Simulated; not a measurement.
**BaF2 (Fm-3m): refractive index against wavelength**

The refractive index of BaF2 (Fm-3m) below the direct gap (6.93 eV on the mesh) is read from one computed spectrum, n = √(Re ε).

Cell: a, b, c = 4.384, 4.384, 4.384 Å (primitive vectors), 3 atoms.

Method: PBE, independent particles, k-mesh 10×10×10 with interpolation inside its cells, Gaussian parameter 0.15 eV.

Launch of the response step: `dft run input.yaml --threads 4 --pin off --max-ram 8192MiB --backend cpu --events-out ev --progress --plain --runs-dir out`. The run took 6 s, on 4 threads of Arm Neoverse V2, with other jobs on the host.

| wavelength (nm) | photon energy E (eV) | n |
| --- | --- | --- |
| 633 | 1.959 | 1.5983 |
| 532 | 2.331 | 1.6036 |
| 450 | 2.755 | 1.6110 |
| 405 | 3.061 | 1.6173 |
| 365 | 3.397 | 1.6253 |
| 308 | 4.025 | 1.6438 |
| 266 | 4.661 | ? |

In the single-oscillator model n² − 1 = E₀E_d/(E₀² − E²), so 1/(n² − 1) = E₀/E_d − E²/(E₀E_d) is linear in E².

Working, on the rows shown:

| x = E² (eV²) | y = 1/(n² − 1) |
| --- | --- |
| 3.83641 | 0.643268 |
| 5.43137 | 0.636321 |
| 7.59115 | 0.626833 |
| 9.37179 | 0.618942 |
| 11.5384 | 0.609162 |
| 16.2043 | 0.587517 |

Means: x̄ = 8.9956, ȳ = 0.62034. Σ(x − x̄)(y − ȳ) = -0.4499, Σ(x − x̄)² = 99.87. Slope = -0.4499 / 99.87 = -0.004505; intercept = ȳ − slope · x̄ = 0.66087. Turned back into n, the line misses the rows shown by at most 0.0003.

What does the fit predict for the withheld row, and how well does it do?

At x = 21.725 the line gives y = 0.56299, that is 1.6662. The run gave 1.6683, so the extrapolation is off by 0.0021, 3 % of the range in the table.

Refitted with all rows, the slope is -0.004606 and the intercept 0.66164. These give E₀ = √(intercept/−slope) = 11.99 eV and E_d = E₀/intercept = 18.1 eV; E₀ is 1.7 times the direct gap. The electronic limit at long wavelengths, without lattice vibrations, is n = √(1 + 1/intercept) = 1.585. Excitons are left out and so are local fields; PBE gaps are as a rule too small. Spin-orbit coupling is left out.
